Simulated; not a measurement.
# The substitutional impurity Co_Ga in GaN (F-43m) at charge +1, part 2 of 2

One charge state (+1) of a substitutional impurity in GaN (F-43m), run in a cell of 54 host atoms with 1 Ga taken out and 1 Co put in.

Plane-wave PAW DFT, r2SCAN; relaxation and single points of a defect supercell at fixed charge in a uniform background.

So far: The structure; Geometry, r2SCAN.

### Step 3. Single point on the relaxed structure

Level of this step: plane-wave PAW DFT, r2SCAN; single point of a charged defect supercell on the structure relaxed with r2SCAN; PAW set soft_1.

This run also reports how far each state near the gap is spread, and the spin density at the nuclei.

qp1_M1.point/input.yaml

```yaml
crystal:
  checkpoint: "../qp1_M1.relax.run"
  host: checkpoint
total_charge: 1
basis:
  ecutwfc: 500
  xc_grid: 2
hamiltonian:
  xc: r2scan
  pseudopotentials: { kind: paw, paw: { folder: soft_1 } }
kpoints:
  mp_grid: { grid: [2, 2, 2], shift: [0.5, 0.5, 0.5] }
magnetization:
  spin_polarized: true
  initial_magnetization: 1
  spin_locking: { lock_magnetization: hard }
scf:
  occupations: { method: fixed }
  max_iter: 80
output:
  forces: true
  eigenvalues: true
  charged_corrections:
    epsilon: 6.0
    static_epsilon: 10.56
    defect_position: [0.333333, 0.666667, 0.666667]
  eigenstates: { localisation: true }
  populations: true
  efg: {}
  band_densities: [{ bands: [v1, v1] }, { bands: [c1, c1] }]
  write_density: true
  write_potential: true
  volumetric_format: npy
  elf: true
checkpoint:
  read: "../qp1_M1.relax.run"
  write: "../qp1_M1.point.run"
  compress: false
  write_wavefunctions: false
  write_every: 100000
```

The run is started by

```
$ dft run input.yaml --threads 4 --pin off --max-ram 15073MiB --backend cpu --events-out ev --progress --plain --runs-dir out
```

Numbers of over 12 decimals in the logs are rounded to 6 here.

The log of the run:

```text
[...]
crystal.checkpoint: the structure is that of <dir>, a `relax` run, at its step 6: its result, under r2scan at a charge of 1 e; 54 atoms read, 1 with a starting moment; crystal.structure_sha256 for this input is
[...]
Crystal: 54 atoms, lattice volume = 614.353 Å³
Basis set: ecut = 500 eV, 15593 PW (Γ), exchange–correlation on 144×144×144 points (8 copies of the dense FFT grid, shifted against one another)
Bands: 299, of which v1, the nominal top of the filled ones, is band 245 counted from 1 (244 counted from 0)
Symmetry: 1 space group operations
[...]
k-points: 4 of 8 (time reversal used)
[...]
Stability of the state it starts from, as read at its close in the collinear treatment: not read, because the mixer in use, unlike msr1, does not test its closes by its own steps (another_mixer); its run was given moments
Starting moments: Σ|m| = 1 μB on 1 of 54 sites; this step starts from the density that it was given
[...]
SCF iter   1: F=—  HF=-114110.417933 eV  |F-HF|=—  |Δ(HF+E_count)|=         —  Δρ=1.08e-6 (↑9.27e-7 ↓1.08e-6)  dr2=1.23e-8  dr2_τ=1.03e-10  dr2_m=3.86e-10  M=1.000 μB ∫|m|=1.873 μB  β_m=1.20  ethr=1.42e-11  ⟨swp⟩=3.4  Hψ=5895  notcnv=0
[...]
SCF iter   2: F=-114110.417933 eV  HF=-114110.417933 eV  |F-HF|=2.45e-8  |Δ(HF+E_count)|=   1.48e-8  Δρ=8.27e-7 (↑7.14e-7 ↓8.27e-7)  dr2=7.65e-9  dr2_τ=5.49e-11  dr2_m=2.94e-10  M=1.000 μB ∫|m|=1.873 μB  ethr=2.53e-12  ⟨swp⟩=6.0  Hψ=11465  notcnv=0
SCF 1 converged in 2 iterations: F = -114110.417933 eV  dr2 = 7.65e-9
[...]
this state was not tested for a lower state beside it, because the mixer in use, unlike msr1, does not test its closes by its own steps (another_mixer; see scf.mixing.algorithm and scf.lower_state_search)
SCF converged after 2 iterations
Magnetization: 1.0000 μB (245.0000 up, 244.0000 down)
Absolute magnetization: 1.8688 μB (∫|ρ↑−ρ↓|, with the PAW one-centre terms)
[...]
Per-site moments (μB) at R_I (Å): [(-1.190873508184111e-6, 0.801990), (-0.000375231, 0.800263), (2.2290784137277084e-5, 0.802047), [... 51 left out ...]
Free energy (F): -114110.417933 eV
[...]
Internal energy: -114110.417933 eV  (E = F + TS)
E sigma→0 (E₀):  -114110.417933 eV
Fermi energy:    9.943209 (↑ 9.943209, ↓ 9.430908) eV
[...]
--- Forces (eV/Å), atoms counted from 1 ---
  atom   1  Ga    -0.00093206     0.00086874     0.00023029
  atom   2  N     -0.00017771     0.00004494    -0.00043159
  [... 15 atoms left out ...]
  atom  18  N      0.00056265     0.00751530     0.00193779
  [... 10 atoms left out ...]
  atom  29  Ga     0.00060115     0.00082090     0.00156397
  atom  30  N     -0.00260439    -0.00015206    -0.00293040
  [... 2 atoms left out ...]
  atom  33  Ga     0.00151482     0.00250082     0.00184640
  atom  34  N     -0.00725733    -0.00415898     0.00043419
  atom  35  Co     0.00508960    -0.00173419     0.00127261
  atom  36  N      0.00463215    -0.00255717    -0.00496824
  [... 10 atoms left out ...]
  atom  47  Ga     0.00132629    -0.00237423    -0.00042329
  [... 3 atoms left out ...]
  atom  51  Ga     0.00194554    -0.00055136    -0.00113006
  [... 1 atom left out ...]
  atom  53  Ga    -0.00249294     0.00146769     0.00125873
  [... 1 atom left out ...]
  max |Σ_I F_I| component: 7.45e-3 eV/Å
--- PAW observables at the nuclei: V_zz in 10²¹ V/m², potentials from the cell's mean, atoms counted from 1 ---
  [... 34 lines on atoms farther from the defect left out ...]
  atom  18  N  V_zz =    +2.138230   η = 0.0164   by run symmetry: allowed
            electrostatic potential = -517.173050 V   contact ρ = 1413.679730 e/Å³   contact ρ_s (e/Å³): all electrons +0.283567, valence +0.202226
  [... 20 lines on atoms farther from the defect left out ...]
  atom  29  Ga V_zz =    +2.877243   η = 0.6907   by run symmetry: allowed
[...]
atom  30  N  V_zz =    +2.325819   η = 0.0300   by run symmetry: allowed
[...]
atom  33  Ga V_zz =    +2.902475   η = 0.6916   by run symmetry: allowed
[...]
atom  34  N  V_zz =    +2.355872   η = 0.0266   by run symmetry: allowed
[...]
atom  35  Co V_zz =    +1.280794   η = 0.6991   by run symmetry: allowed
[...]
atom  36  N  V_zz =    +2.734402   η = 0.0103   by run symmetry: allowed
[...]
atom  47  Ga V_zz =    +2.712291   η = 0.6679   by run symmetry: allowed
[...]
atom  51  Ga V_zz =    +2.719508   η = 0.6711   by run symmetry: allowed
[...]
atom  53  Ga V_zz =    +2.711242   η = 0.7249   by run symmetry: allowed
[...]
--- Charged-cell corrections in eV (Makov–Payne, q = +1.000 e, ε = 6.000 of the electrons, 10.560 with the ions) ---
[...]
E_corr1          = +0.407697  (monopole, q²α_M/2εL)
  F Makov-Payne    = n/a  (the rows are of the electrons' constant alone; dft place-levels tells what screens the charge)
[...]
--- Band table (eV; the first three rows and the last of 8) ---
[...]
[... further k-points left out ...]
--- Löwdin populations: 54 sites ---
  site symbol       q [e]    m [muB]
     0     Ga     12.1488     0.0003
     1      N      5.7972    -0.0006
  [... 15 atoms left out ...]
    17      N      5.7711    -0.0439
  [... 10 atoms left out ...]
    28     Ga     12.1686     0.0071
    29      N      5.7669    -0.0515
  [... 2 atoms left out ...]
    32     Ga     12.1686     0.0071
    33      N      5.7662    -0.0526
    34     Co     15.7358     1.2704
    35      N      5.7595    -0.0515
  [... 10 atoms left out ...]
    46     Ga     12.1687     0.0104
  [... 3 atoms left out ...]
    50     Ga     12.1687     0.0104
  [... 1 atom left out ...]
    52     Ga     12.1676     0.0075
  [... 1 atom left out ...]
  spilling = 0.001731 (of n_electrons = 489.000000)
--- Band densities, each state counted as filled ---
  window                                       electrons  max residual (eV)  cut levels
  bands: [v1, v1]                    1.000000 + 1.000000             7.3e-5           0
  bands: [c1, c1]                    1.000000 + 1.000000             8.0e-5           0
```

The job ended after 2.1 min (4 threads of Arm Neoverse V1, shared host; peak memory 4.8 GiB; 8.2 min of CPU time).

From eigenstates.tsv, first k-point; energies on the run's zero. The participation number counts the atoms that a state is spread over, of 54; bands count from 0.

```csv
spin,band,energy (eV),occupation,participation,largest share on,share
down,238,8.802,1.00,33.6,N26,0.05
down,239,8.803,1.00,33.6,N38,0.05
down,240,9.258,1.00,27.7,Co35,0.10
down,241,9.258,1.00,27.6,Co35,0.10
down,242,9.366,1.00,5.6,Co35,0.40
down,243,9.366,1.00,5.5,Co35,0.41
down,244,11.200,0.00,2.6,Co35,0.61
down,245,11.483,0.00,2.5,Co35,0.61
down,246,11.497,0.00,2.5,Co35,0.61
down,247,12.358,0.00,52.8,Co35,0.03
down,248,14.092,0.00,53.2,N32,0.02
up,239,8.764,1.00,31.7,Co35,0.06
up,240,9.037,1.00,12.2,Co35,0.24
up,241,9.043,1.00,11.8,Co35,0.24
up,242,9.245,1.00,28.2,N2,0.06
up,243,9.246,1.00,28.2,N40,0.06
up,244,9.943,1.00,4.5,Co35,0.41
up,245,10.196,0.00,5.7,Co35,0.34
up,246,10.201,0.00,5.6,Co35,0.34
up,247,12.342,0.00,53.3,N36,0.02
up,248,14.096,0.00,53.2,N24,0.02
up,249,14.192,0.00,50.2,Ga27,0.03
```

Under r2SCAN at the first k-point of a 2×2×2 shifted mesh, the highest filled state is spin up, spread over 4 of 54 atoms, and the lowest empty one, 0.25 eV above it, is spin up, spread over 6 of 54 atoms.

Valence electrons by atom (Löwdin), nearest atoms first, with the excess over far atoms of the same element, which can also hold differences between inequivalent host sites (the log counts sites from 0):

```csv
atom,distance from the centre (Å),electrons,excess
Co35,0.01,15.736,-
N36,1.88,5.759,-0.030
N30,1.88,5.767,-0.023
N34,1.88,5.766,-0.023
N18,1.90,5.771,-0.019
Ga47,3.18,12.169,0.019
Ga29,3.18,12.169,0.019
Ga51,3.18,12.169,0.019
```

The largest moments in the atoms' spheres: Co35 1.16, N34 -0.05, N30 -0.05, N36 -0.04, N18 -0.04, N42 -0.02 μB.

Contact couplings A = (2/3) μ0 ge μB gN μN ρs / (2S h), for each element's most abundant magnetic isotope:

```csv
atom,isotope,distance from the centre (Å),contact spin density (e/Å³),A (MHz)
Ga51,69Ga,3.18,0.433,69.0
Ga47,69Ga,3.18,0.433,69.0
Ga21,69Ga,3.19,0.427,68.1
Ga25,69Ga,3.18,0.425,67.7
Ga5,69Ga,3.19,0.420,66.9
Ga13,69Ga,3.19,0.418,66.6
Co35,59Co,0.01,-0.370,-58.0
Ga53,69Ga,3.18,0.342,54.6
Ga23,69Ga,3.19,0.330,52.5
Ga31,69Ga,3.18,0.328,52.2
```

Spin density in the ac plane at fractional y = 0.667, through the centre, with atoms of Ga and Co within 0.45 Å of it.

Values in e/Å³, 13 rows by 16 columns, each cell a mean:
```
0.0 0.0 0.0 0.0 0.0 0.0 0.0 0.0 0.0 0.0 0.0 0.0 0.0 0.0 0.0 0.0
0.0 0.0 0.0 0.0 0.0 0.0 0.0 0.0 0.0 0.0 0.0 0.0 0.0 0.0 0.0 0.0
0.0 0.0 0.0 0.0 0.1 0.0 0.0 0.0 0.0 0.0 0.0 0.0 0.0 0.0 0.0 0.0
0.0 0.0 0.0 0.0 0.5 1.0 0.1 0.0 0.0 0.0 0.0 0.0 0.0 0.0 0.0 0.0
0.0 0.0 0.0 0.0 0.3 2.3 0.6 0.0 0.0 0.0 0.0 0.0 0.0 0.0 0.0 0.0
0.0 0.0 0.0 0.0 0.0 0.1 0.1 0.0 0.0 0.0 0.0 0.0 0.0 0.0 0.0 0.0
0.0 0.0 0.0 0.0 0.0 0.0 0.0 0.0 0.0 0.0 0.0 0.0 0.0 0.0 0.0 0.0
0.0 0.0 0.0 0.0 0.0 0.0 0.0 0.0 0.0 0.0 0.0 0.0 0.0 0.0 0.0 0.0
0.0 0.0 0.0 0.0 0.0 0.0 0.0 0.0 0.0 0.0 0.0 0.0 0.0 0.0 0.0 0.0
0.0 0.0 0.0 0.0 0.0 0.0 0.0 0.0 0.0 0.0 0.0 0.0 0.0 0.0 0.0 0.0
0.0 0.0 0.0 0.0 0.0 0.0 0.0 0.0 0.0 0.0 0.0 0.0 0.0 0.0 0.0 0.0
0.0 0.0 0.0 0.0 0.0 0.0 0.0 0.0 0.0 0.0 0.0 0.0 0.0 0.0 0.0 0.0
0.0 0.0 0.0 0.0 0.0 0.0 0.0 0.0 0.0 0.0 0.0 0.0 0.0 0.0 0.0 0.0
```
Columns run along a (9.5 Å), rows up along c (9.5 Å). Atoms in or near the plane, at fractional coordinates: Ga at (0.00, 0.00), Ga at (0.00, 0.33), Ga at (0.00, 0.67), Ga at (0.33, 0.00), Ga at (0.33, 0.33), Co at (0.33, 0.67), Ga at (0.67, 0.00), Ga at (0.67, 0.33), Ga at (0.67, 0.67).

ELF in the ac plane at fractional y = 0.667, through the centre, with atoms of Ga and Co within 0.45 Å of it. It is the smooth field of the valence electrons, not physical close to the nuclei.

Ten even steps from '0' (0.01) to '9' (0.80), each cell a mean:
```
001223220001233220001223220
112210112112210112112210112
344320012343310012344320012
689862013799852013689862112
599995101599985212699995212
369996212269997222379997322
126996235426997310126997310
102575238842476310102575310
001232114762123220001223220
112210001332100112112210112
344320011233210012344320012
689862113688862113689862113
699995212699996212699995212
379997322379997322379997322
026997310026997310026997310
102575310002465210102575310
001223220001222220001233220
112210112112210012112210112
344320012344320012344320012
689862113689862113689862113
699995212699995212699995212
379997322379997322379997322
026997310126997310026997310
102575310002575310102575310
```
Columns run along a (9.5 Å), rows up along c (9.5 Å). Atoms in or near the plane, at fractional coordinates: Ga at (0.00, 0.00), Ga at (0.00, 0.33), Ga at (0.00, 0.67), Ga at (0.33, 0.00), Ga at (0.33, 0.33), Co at (0.33, 0.67), Ga at (0.67, 0.00), Ga at (0.67, 0.33), Ga at (0.67, 0.67).

Electrostatic potential energy in the ac plane at fractional y = 0.667, through the centre, with atoms of Ga and Co within 0.45 Å of it. With pseudopotentials it is smooth inside the atoms' cores, unlike the true potential.

Values in eV, 13 rows by 16 columns, each cell a mean:
```
31  8  8 11  6 29 17  5 12  6 20 29  3 11  9 11
 6  5 10 12 11  7  5  8 12 12  9  5  6 11 12 10
 9  2  4  9  5  8  4  2 10  6  7  9  1  9  7  6
17  5  6  3 -7 -6  1  5  7  7 29 10  6  8  3 26
44  9  9 10 -4 -7 -7  6 11  6 36 37  4 11  6 24
 7  3  9 12 10  2 -2  7 12 11  6  7  4 11 12  7
11  5  9 10  9 11  5  5 11  9 10  9  5 11 10  9
 8  5  5  4 10 12  5  3  7  4 15  6  3  7  3 14
44  7 10  7 20 48 16  8 10  7 44 34  5 11  5 34
17  5  8 12  6 14 10  5 12  9  9 16  3 11 11  6
 9  6 11 11 11 10  7  9 12 11 11  8  7 11 11 11
 6  3  4  6  5  6  6  1  8  3  6  7  0  7  4  6
34  5 10  5 25 41 10  9  9 10 43 21  6 10  4 37
```
Columns run along a (9.5 Å; values clipped at the 3rd and 97th percentile), rows up along c (9.5 Å). Atoms in or near the plane, at fractional coordinates: Ga at (0.00, 0.00), Ga at (0.00, 0.33), Ga at (0.00, 0.67), Ga at (0.33, 0.00), Ga at (0.33, 0.33), Co at (0.33, 0.67), Ga at (0.67, 0.00), Ga at (0.67, 0.33), Ga at (0.67, 0.67).

From the caveats of place-levels on the r2SCAN run of this state at a 2×2×2 shifted mesh, each cut to its opening words:

- charge +1 (1 μB): its alignment with the host at atomic sites is doubtful: the mean over the far sites moves by -0.1784 eV from their farther parts to their nearer, more than [...]
- charge +1 (1 μB): flagged: stability check not made

### Step 4. Summary of results

```json
{"charge": "+1", "total moment": "1.00 μB, locked in the input", "energy over the lowest state of this charge, uncorrected": "0.12 eV", "energy gained in the first finished relaxation of this state as set up": "1.55 eV, from the randomly displaced start", "largest displacement from the ideal sites": "0.07 Å", "neighbours of Co35": "N 1.88, N 1.88, N 1.88, N 1.89, Ga 3.18, Ga 3.18, Ga 3.18, Ga 3.18, Ga 3.18, Ga 3.19, Ga 3.19, Ga 3.19, Ga 3.19, Ga 3.19 Å", "correction by place-levels, image charge and alignment (r2SCAN)": "0.18 eV", "move of Co35 off its site": "0.01 Å", "highest filled state at the first k-point": "spin up, spread over 4 of 54 atoms", "lowest empty state at the first k-point": "0.25 eV above it, spin up, spread over 6 of 54 atoms", "largest moment in an atom's sphere": "1.16 μB on Co35", "largest contact hyperfine coupling": "69 MHz (69Ga, Ga51)"}
```

**Reading.** At charge +1 the cell relaxes by 1.55 eV from its start (a figure that depends in part on that start) in its first finished relaxation; after the last one (r2SCAN) atoms stand up to 0.07 Å from the ideal sites; at the first k-point the highest filled state is spread over 4 of 54 atoms and the lowest empty one lies 0.25 eV above it. place-levels (r2SCAN) holds charge +1 at 5 μB (lowest), 1 μB (0.08 eV over the lowest) and 3 μB (0.15 eV over the lowest), and puts (+1/0) at 0.14 eV above the valence top, with a gap of 2.17 eV. Another run of this charge, with another spin or start, lies 0.12 eV lower under r2SCAN at a 2×2×2 shifted mesh, a margin that sampling or further relaxation can turn. The energy fell by 1.553 eV from the randomly displaced start; against the sites as typed, N36 ends farthest off, by 0.07 Å, once the mean shift is taken out. What this leaves open: r2SCAN makes the gap too small and tends to spread out bound carriers.

[Logs are printed without paths, hosts, clocks, repeated set-up lines and the standing remarks that a program may print on its own settings, such as how far it seeks lower states.]

[Hosts, paths, dates, database ids (printed as entryN), source tags and the programs' standing remarks are cut or masked in the printed files.]

[A defect's name tells the site on which it was built; relaxed atoms can leave that site.]

[For some hosts the program warned that the k-mesh of the response run may be too coarse for force constants and the static dielectric constant; such warnings are not shown here.]
